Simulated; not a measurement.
## Magnetic state of Sr2IrO4 from several starts

Aim: find out whether Sr2IrO4 carries moments, and which collinear order costs least.

Main program and level: unnamed code; PBEsol with U = 2 eV on Ir d; plane-wave spin-polarised DFT, collinear, default PAW files, self-consistent single point.

**What experiment says.**

For Sr2IrO4, tetragonal layered perovskite (self-flux grown single crystal, 8 mg, 4 K), “The magnetic and crystal structures of Sr2IrO4: A neutron diffraction study” (2013, arxiv:1302.2890) gives, by single-crystal neutron diffraction: moment (total ordered moment per Ir, in basal plane) 0.208 ± 0.003 μB [Temperature given only as low T; depends on the M4 spin model and Ir4+ form factor …].

Most raw output is cut from this account.

### 1. The starting structure

The structure is tetragonal, space group I4_1/acd (No. 142). The conventional cell has a = 5.493 Å, b = 5.493 Å, c = 25.777 Å, α = 90.00°, β = 90.00°, γ = 90.00°. Nearest to Sr lie 9 O at 2.35 to 3.05 Å. Nearest to Ir lie 6 O at 1.99 to 2.18 Å. Nearest to O lie 1 Ir at 2.18 Å and 5 Sr at 2.35 to 2.76 Å. Nearest to O lie 2 Ir at 1.99 Å and 4 Sr at 2.44 to 3.05 Å. Farther neighbours and most contacts between anions are not listed.

### 2. Start 1: ferro ++++

The first start has every moment pointing the same way.

input.yaml

```yaml
crystal:
  lattice:
    - [-2.7465, 2.7465, 12.888495]
    - [2.7465, -2.7465, 12.888495]
    - [2.7465, 2.7465, -12.888495]
  atoms:
    - { symbol: Sr, position: [0.17572, 0.17572, 0.0] }
    - { symbol: Sr, position: [0.92572, 0.42572, 0.5] }
    - { symbol: Sr, position: [0.07428, 0.57428, 0.5] }
    - { symbol: Sr, position: [0.32428, 0.32428, 0.0] }
    - { symbol: Sr, position: [0.57428, 0.07428, 0.5] }
    - { symbol: Sr, position: [0.82428, 0.82428, 0.0] }
    - { symbol: Sr, position: [0.67572, 0.67572, 0.0] }
    - { symbol: Sr, position: [0.42572, 0.92572, 0.5] }
[... 16 atom lines left out ...]
    - { symbol: O, position: [0.30628, 0.80628, 0.11256] }
    - { symbol: O, position: [0.55628, 0.94372, 0.0] }
    - { symbol: O, position: [0.69372, 0.19372, 0.88744] }
    - { symbol: O, position: [0.94372, 0.55628, 0.0] }
magnetization:
  spin_polarized: true
kpoints:
  mp_grid: { grid: [8, 8, 8] }
hamiltonian:
  xc: pbesol
  hubbard: { sites: [{ species: Ir, l: d, u_eff: 2.0 }] }
scf:
  occupations: { method: fermi_dirac, width: 0.05 }
checkpoint:
  write: ground.run
  compress: false
  write_wavefunctions: false
  write_every: 100000
```

The run is started by

```
dft run input.yaml --threads 32 --pin off --max-ram 143360MiB --backend cuda --events-out ev --progress --plain --runs-dir out
```

It took 55 s on 1 × NVIDIA GB200 with 32 threads of Arm Neoverse V2, shared host; peak memory 12 GiB.

Site moment by element, in μB:

```
element  atoms   mean  spread (r.m.s.)  least  largest
     Sr      8  0.003            0.000  0.003    0.003
     Ir      4  0.349            0.000  0.349    0.349
      O     16  0.070            0.054  0.017    0.124
```

The atoms farthest from the mean of their element:

```
atom         x, y, z (Å)  site moment (μB)
 O13    0.00, 0.00, 2.18             0.017
 O14    0.00, 2.75, 8.62             0.017
 O15    2.75, 0.00, 4.26             0.017
 O16   0.00, 0.00, 10.71             0.017
 O28  -1.06, 1.06, 19.33             0.124
 O27    1.06, 3.81, 0.00             0.124
 O26  1.06, -1.06, 19.33             0.124
 O25  1.68, -1.06, 12.89             0.124
```

The run ends ferromagnetic, with moments up to 0.349 μB.

### 3. Order 2, typed as antiferro ++−−

Opposed moments come next; the k mesh has the same density, so that energies compare.

The shells start from the occupation matrices of the lowest run so far, in the hope that the orders share one orbital state.

input.yaml: that of step 2 with these lines changed.

```diff
@@ -16,4 +16,4 @@
     - { symbol: Ir, position: [0.25, 0.75, 0.5], spin: 1.0 }
-    - { symbol: Ir, position: [0.75, 0.25, 0.5], spin: 1.0 }
-    - { symbol: Ir, position: [0.0, 0.0, 0.0], spin: 1.0 }
+    - { symbol: Ir, position: [0.75, 0.25, 0.5], spin: -1.0 }
+    - { symbol: Ir, position: [0.0, 0.0, 0.0], spin: -1.0 }
     - { symbol: O, position: [0.08455, 0.08455, 0.0] }
@@ -40,5 +40,68 @@
   xc: pbesol
-  hubbard: { sites: [{ species: Ir, l: d, u_eff: 2.0 }] }
+  hubbard:
+    occupation_matrices:
+      a8_more:
+        matrix:
+          - [0.4793, 0.0, 0.0, 0.0, 0.0]
+          - [0.0, 0.9708, 0.0, 0.0, 0.0]
+          - [0.0, 0.0, 0.9708, 0.0, 0.0]
+          - [0.0, 0.0, 0.0, 0.9175, 0.1609]
+          - [0.0, 0.0, 0.0, 0.1609, 0.4865]
+      a8_less:
+        matrix:
+          - [0.4635, 0.0, 0.0, 0.0, 0.0]
+          - [0.0, 0.796, 0.0, 0.0, 0.0]
+          - [0.0, 0.0, 0.796, 0.0, 0.0]
+          - [0.0, 0.0, 0.0, 0.828, 0.1582]
+          - [0.0, 0.0, 0.0, 0.1582, 0.484]
+      a9_more:
+        matrix:
+          - [0.4793, 0.0, 0.0, 0.0, 0.0]
+          - [0.0, 0.9708, 0.0, 0.0, 0.0]
+          - [0.0, 0.0, 0.9708, 0.0, 0.0]
+          - [0.0, 0.0, 0.0, 0.9175, 0.1609]
+          - [0.0, 0.0, 0.0, 0.1609, 0.4865]
+      a9_less:
+        matrix:
+          - [0.4635, 0.0, 0.0, 0.0, 0.0]
+          - [0.0, 0.796, 0.0, 0.0, 0.0]
+          - [0.0, 0.0, 0.796, 0.0, 0.0]
+          - [0.0, 0.0, 0.0, 0.828, 0.1582]
+          - [0.0, 0.0, 0.0, 0.1582, 0.484]
+      a10_more:
+        matrix:
+          - [0.4793, 0.0, 0.0, 0.0, 0.0]
+          - [0.0, 0.9708, 0.0, 0.0, 0.0]
+          - [0.0, 0.0, 0.9708, 0.0, 0.0]
+          - [0.0, 0.0, 0.0, 0.9175, -0.1609]
+          - [0.0, 0.0, 0.0, -0.1609, 0.4865]
+      a10_less:
+        matrix:
+          - [0.4635, 0.0, 0.0, 0.0, 0.0]
+          - [0.0, 0.796, 0.0, 0.0, 0.0]
+          - [0.0, 0.0, 0.796, 0.0, 0.0]
+          - [0.0, 0.0, 0.0, 0.828, -0.1582]
+          - [0.0, 0.0, 0.0, -0.1582, 0.484]
+      a11_more:
+        matrix:
+          - [0.4793, 0.0, 0.0, 0.0, 0.0]
+          - [0.0, 0.9708, 0.0, 0.0, 0.0]
+          - [0.0, 0.0, 0.9708, 0.0, 0.0]
+          - [0.0, 0.0, 0.0, 0.9175, -0.1609]
+          - [0.0, 0.0, 0.0, -0.1609, 0.4865]
+      a11_less:
+        matrix:
+          - [0.4635, 0.0, 0.0, 0.0, 0.0]
+          - [0.0, 0.796, 0.0, 0.0, 0.0]
+          - [0.0, 0.0, 0.796, 0.0, 0.0]
+          - [0.0, 0.0, 0.0, 0.828, -0.1582]
+          - [0.0, 0.0, 0.0, -0.1582, 0.484]
+    sites:
+      - { site: 8, l: d, u_eff: 2.0, starting_ns: [{ spin: up, occupation_matrix: a8_more }, { spin: down, occupation_matrix: a8_less }] }
+      - { site: 9, l: d, u_eff: 2.0, starting_ns: [{ spin: up, occupation_matrix: a9_more }, { spin: down, occupation_matrix: a9_less }] }
+      - { site: 10, l: d, u_eff: 2.0, starting_ns: [{ spin: up, occupation_matrix: a10_less }, { spin: down, occupation_matrix: a10_more }] }
+      - { site: 11, l: d, u_eff: 2.0, starting_ns: [{ spin: up, occupation_matrix: a11_less }, { spin: down, occupation_matrix: a11_more }] }
 scf:
   occupations: { method: fermi_dirac, width: 0.05 }
+  lower_state_search: "off"
 checkpoint:
```

It took 5.4 s on 1 × NVIDIA GB200 with 32 threads; peak memory 2.5 GiB.

Site moment by element, in μB:

```
element  atoms     mean  spread (r.m.s.)    least  largest
     Sr      8   0.0000           0.0000   0.0000   0.0000
     Ir      4  -0.0001           0.0000  -0.0001  -0.0001
      O     16   0.0000           0.0000   0.0000   0.0000
```

The atoms farthest from the mean of their element:

```
atom        x, y, z (Å)  site moment (μB)
 O13   0.00, 0.00, 2.18            0.0000
 O14   0.00, 2.75, 8.62            0.0000
 O18  0.00, 0.00, 23.60            0.0000
 O17   0.00, 2.75, 4.26            0.0000
 O21   1.06, 1.06, 6.44            0.0000
 O22   1.68, 1.06, 0.00            0.0000
 O24  1.06, 1.68, 12.89            0.0000
 O23  1.68, 1.68, -6.44            0.0000
```

The run ends non-magnetic by the rule used here (no moment over 0.15 μB; the largest is 0.000), 0.666 meV an atom above the first run in free energy.

### 4. Order 3, typed as ferri +++−

A self-consistent run from these starting moments shows which magnetic state they lead to.

The shells start from the occupation matrices of the lowest run so far, in the hope that the orders share one orbital state.

input.yaml: that of step 3 with these lines changed.

```diff
@@ -16,3 +16,3 @@
     - { symbol: Ir, position: [0.25, 0.75, 0.5], spin: 1.0 }
-    - { symbol: Ir, position: [0.75, 0.25, 0.5], spin: -1.0 }
+    - { symbol: Ir, position: [0.75, 0.25, 0.5], spin: 1.0 }
     - { symbol: Ir, position: [0.0, 0.0, 0.0], spin: -1.0 }
@@ -101,3 +101,3 @@
       - { site: 9, l: d, u_eff: 2.0, starting_ns: [{ spin: up, occupation_matrix: a9_more }, { spin: down, occupation_matrix: a9_less }] }
-      - { site: 10, l: d, u_eff: 2.0, starting_ns: [{ spin: up, occupation_matrix: a10_less }, { spin: down, occupation_matrix: a10_more }] }
+      - { site: 10, l: d, u_eff: 2.0, starting_ns: [{ spin: up, occupation_matrix: a10_more }, { spin: down, occupation_matrix: a10_less }] }
       - { site: 11, l: d, u_eff: 2.0, starting_ns: [{ spin: up, occupation_matrix: a11_less }, { spin: down, occupation_matrix: a11_more }] }
```

The job ended after 89 s (1 × NVIDIA GB200 with 32 threads; peak memory 7.9 GiB; 22 min of CPU time).

Site moment by element, in μB:

```
element  atoms   mean  spread (r.m.s.)  least  largest
     Sr      8  0.003            0.000  0.003    0.003
     Ir      4  0.349            0.000  0.349    0.349
      O     16  0.070            0.054  0.017    0.124
```

The atoms farthest from the mean of their element:

```
atom         x, y, z (Å)  site moment (μB)
 O25  1.68, -1.06, 12.89             0.124
 O26  1.06, -1.06, 19.33             0.124
 O27    1.06, 3.81, 0.00             0.124
 O28  -1.06, 1.06, 19.33             0.124
 O21    1.06, 1.06, 6.44             0.124
 O22    1.68, 1.06, 0.00             0.124
 O23   1.68, 1.68, -6.44             0.124
 O24   1.06, 1.68, 12.89             0.124
```

The run ends ferromagnetic, with moments up to 0.349 μB; some typed moments turned over.

### 5. Start 4: ferro ++++

The density is converged from the given moments; the state reached depends on that start.

The same order again, its shells started from the orbital state of the lowest run.

input.yaml: that of step 4 with these lines changed.

```diff
@@ -17,3 +17,3 @@
     - { symbol: Ir, position: [0.75, 0.25, 0.5], spin: 1.0 }
-    - { symbol: Ir, position: [0.0, 0.0, 0.0], spin: -1.0 }
+    - { symbol: Ir, position: [0.0, 0.0, 0.0], spin: 1.0 }
     - { symbol: O, position: [0.08455, 0.08455, 0.0] }
@@ -45,4 +45,4 @@
           - [0.4793, 0.0, 0.0, 0.0, 0.0]
-          - [0.0, 0.9708, 0.0, 0.0, 0.0]
-          - [0.0, 0.0, 0.9708, 0.0, 0.0]
+          - [0.0, 0.9707, 0.0, 0.0, 0.0]
+          - [0.0, 0.0, 0.9707, 0.0, 0.0]
           - [0.0, 0.0, 0.0, 0.9175, 0.1609]
@@ -59,4 +59,4 @@
           - [0.4793, 0.0, 0.0, 0.0, 0.0]
-          - [0.0, 0.9708, 0.0, 0.0, 0.0]
-          - [0.0, 0.0, 0.9708, 0.0, 0.0]
+          - [0.0, 0.9707, 0.0, 0.0, 0.0]
+          - [0.0, 0.0, 0.9707, 0.0, 0.0]
           - [0.0, 0.0, 0.0, 0.9175, 0.1609]
@@ -73,4 +73,4 @@
           - [0.4793, 0.0, 0.0, 0.0, 0.0]
-          - [0.0, 0.9708, 0.0, 0.0, 0.0]
-          - [0.0, 0.0, 0.9708, 0.0, 0.0]
+          - [0.0, 0.9707, 0.0, 0.0, 0.0]
+          - [0.0, 0.0, 0.9707, 0.0, 0.0]
           - [0.0, 0.0, 0.0, 0.9175, -0.1609]
@@ -87,4 +87,4 @@
           - [0.4793, 0.0, 0.0, 0.0, 0.0]
-          - [0.0, 0.9708, 0.0, 0.0, 0.0]
-          - [0.0, 0.0, 0.9708, 0.0, 0.0]
+          - [0.0, 0.9707, 0.0, 0.0, 0.0]
+          - [0.0, 0.0, 0.9707, 0.0, 0.0]
           - [0.0, 0.0, 0.0, 0.9175, -0.1609]
@@ -102,3 +102,3 @@
       - { site: 10, l: d, u_eff: 2.0, starting_ns: [{ spin: up, occupation_matrix: a10_more }, { spin: down, occupation_matrix: a10_less }] }
-      - { site: 11, l: d, u_eff: 2.0, starting_ns: [{ spin: up, occupation_matrix: a11_less }, { spin: down, occupation_matrix: a11_more }] }
+      - { site: 11, l: d, u_eff: 2.0, starting_ns: [{ spin: up, occupation_matrix: a11_more }, { spin: down, occupation_matrix: a11_less }] }
 scf:
```

Wall time 5.3 s (1 × NVIDIA GB200 with 32 threads); peak memory 2.1 GiB.

The run ends ferromagnetic, with moments up to 0.349 μB.

It ends on the same state as the earlier run of this order.

### 6. Order 5, typed as antiferro ++−−

An open shell under U can end in several orbital states, so this order is run again from the occupation matrices of the lowest run so far.

input.yaml: that of step 5 with these lines changed.

```diff
@@ -16,4 +16,4 @@
     - { symbol: Ir, position: [0.25, 0.75, 0.5], spin: 1.0 }
-    - { symbol: Ir, position: [0.75, 0.25, 0.5], spin: 1.0 }
-    - { symbol: Ir, position: [0.0, 0.0, 0.0], spin: 1.0 }
+    - { symbol: Ir, position: [0.75, 0.25, 0.5], spin: -1.0 }
+    - { symbol: Ir, position: [0.0, 0.0, 0.0], spin: -1.0 }
     - { symbol: O, position: [0.08455, 0.08455, 0.0] }
@@ -101,4 +101,4 @@
       - { site: 9, l: d, u_eff: 2.0, starting_ns: [{ spin: up, occupation_matrix: a9_more }, { spin: down, occupation_matrix: a9_less }] }
-      - { site: 10, l: d, u_eff: 2.0, starting_ns: [{ spin: up, occupation_matrix: a10_more }, { spin: down, occupation_matrix: a10_less }] }
-      - { site: 11, l: d, u_eff: 2.0, starting_ns: [{ spin: up, occupation_matrix: a11_more }, { spin: down, occupation_matrix: a11_less }] }
+      - { site: 10, l: d, u_eff: 2.0, starting_ns: [{ spin: up, occupation_matrix: a10_less }, { spin: down, occupation_matrix: a10_more }] }
+      - { site: 11, l: d, u_eff: 2.0, starting_ns: [{ spin: up, occupation_matrix: a11_less }, { spin: down, occupation_matrix: a11_more }] }
 scf:
```

It took 5.6 s on 1 × NVIDIA GB200 with 32 threads; peak memory 2.5 GiB.

The run ends non-magnetic by the rule used here (no moment over 0.15 μB; the largest is 0.000), 0.666 meV an atom above the first run in free energy.

It ends on the same state as the earlier run of this order.

### 7. Energies of the orders

Lowest of the starts tried; no proof of the ground state; «order kept» is no where a typed moment turned over or fell under 0.15 μB. Ranking, by row:

```
   typed order    final state  order kept  energy over the lowest (meV an atom)  energy (meV a magnetic atom)  largest moment (μB)  net moment (μB a cell)  atoms
    ferri +++-  ferromagnetic          no                                     0                             0                0.349                   3.244     28
    ferro ++++  ferromagnetic         yes                                     0                             0                0.349                   3.244     28
antiferro ++--   non-magnetic          no                                 0.666                         4.659                    0                  -0.001     28
```

### 8. Outcome

```
lowest state found                : ferromagnetic (typed ferri +++−)
largest site moment in that state : 0.349 μB
net moment a cell in that state   : 3.24 μB
next state                        : non-magnetic, 4.66 meV a magnetic atom higher
```

What this shows: Of the runs that finished, the ferromagnetic state from the start «ferri +++−» lies lowest, with moments up to 0.349 μB, 4.7 meV a magnetic atom below the next, a non-magnetic state. That difference is the free energy gained by forming the moments at this smearing; at zero width it is larger. 2 of 3 starts lost or turned typed moments, so their energies belong to the state reached, not the one typed. A coupling run on the lowest state with moments reads a negative rotation (-15 meV a cell at q = (0.12, -0.25, 0.25) of its cell, a point of a coarse mesh), so another order, collinear or not, may lie lower; for orders in the ranking the self-consistent energies outweigh this reading. These are free energies at a smearing of 0.05 eV; extrapolated to zero width the step to the next state is 5.84 meV a magnetic atom.

What this leaves open: Only free energies at a smearing of 0.05 eV are compared; with states at the Fermi level the differences shift at zero width. Only 2 distinct collinear end states were compared; further patterns, canted and longer-period orders are not in the ranking. Computed site moments are spin alone, inside a sphere; measured ones hold the orbital part as well. The cell is a database entry; whether it is the phase that this substance takes at low temperature was not checked, so the results belong to this structure alone. The self-consistent state leaves out spin–orbit coupling, though moments sit on 4d or 5d atoms. The program's own search for lower states was off in the run that this rests on.

Calculation against experiment:

| quantity | measured | PBEsol with U = 2 eV on Ir d |
| --- | --- | --- |
| moment (Ir) (μB) | 0.208 | 0.35 (+68.0 %) |

Measured values from arxiv:1302.2890 (2013).

How well it matches: The moment is off by +68.0 %. No cell relaxation is part of this session.

[Logs and program files are shortened in this print: banners, set-up blocks, solver, clock and traceback lines can be left out without a mark of their own.]

[Logs are printed without paths, hosts, clocks, repeated set-up lines and the standing remarks that a program may print on its own settings, such as how far it seeks lower states.]

[Hosts, paths, dates, database ids (printed as entryN), source tags and the programs' standing remarks are cut or masked in the printed files.]

[Where a cell is said to come from a database of computed structures, the database is the Materials Project.]
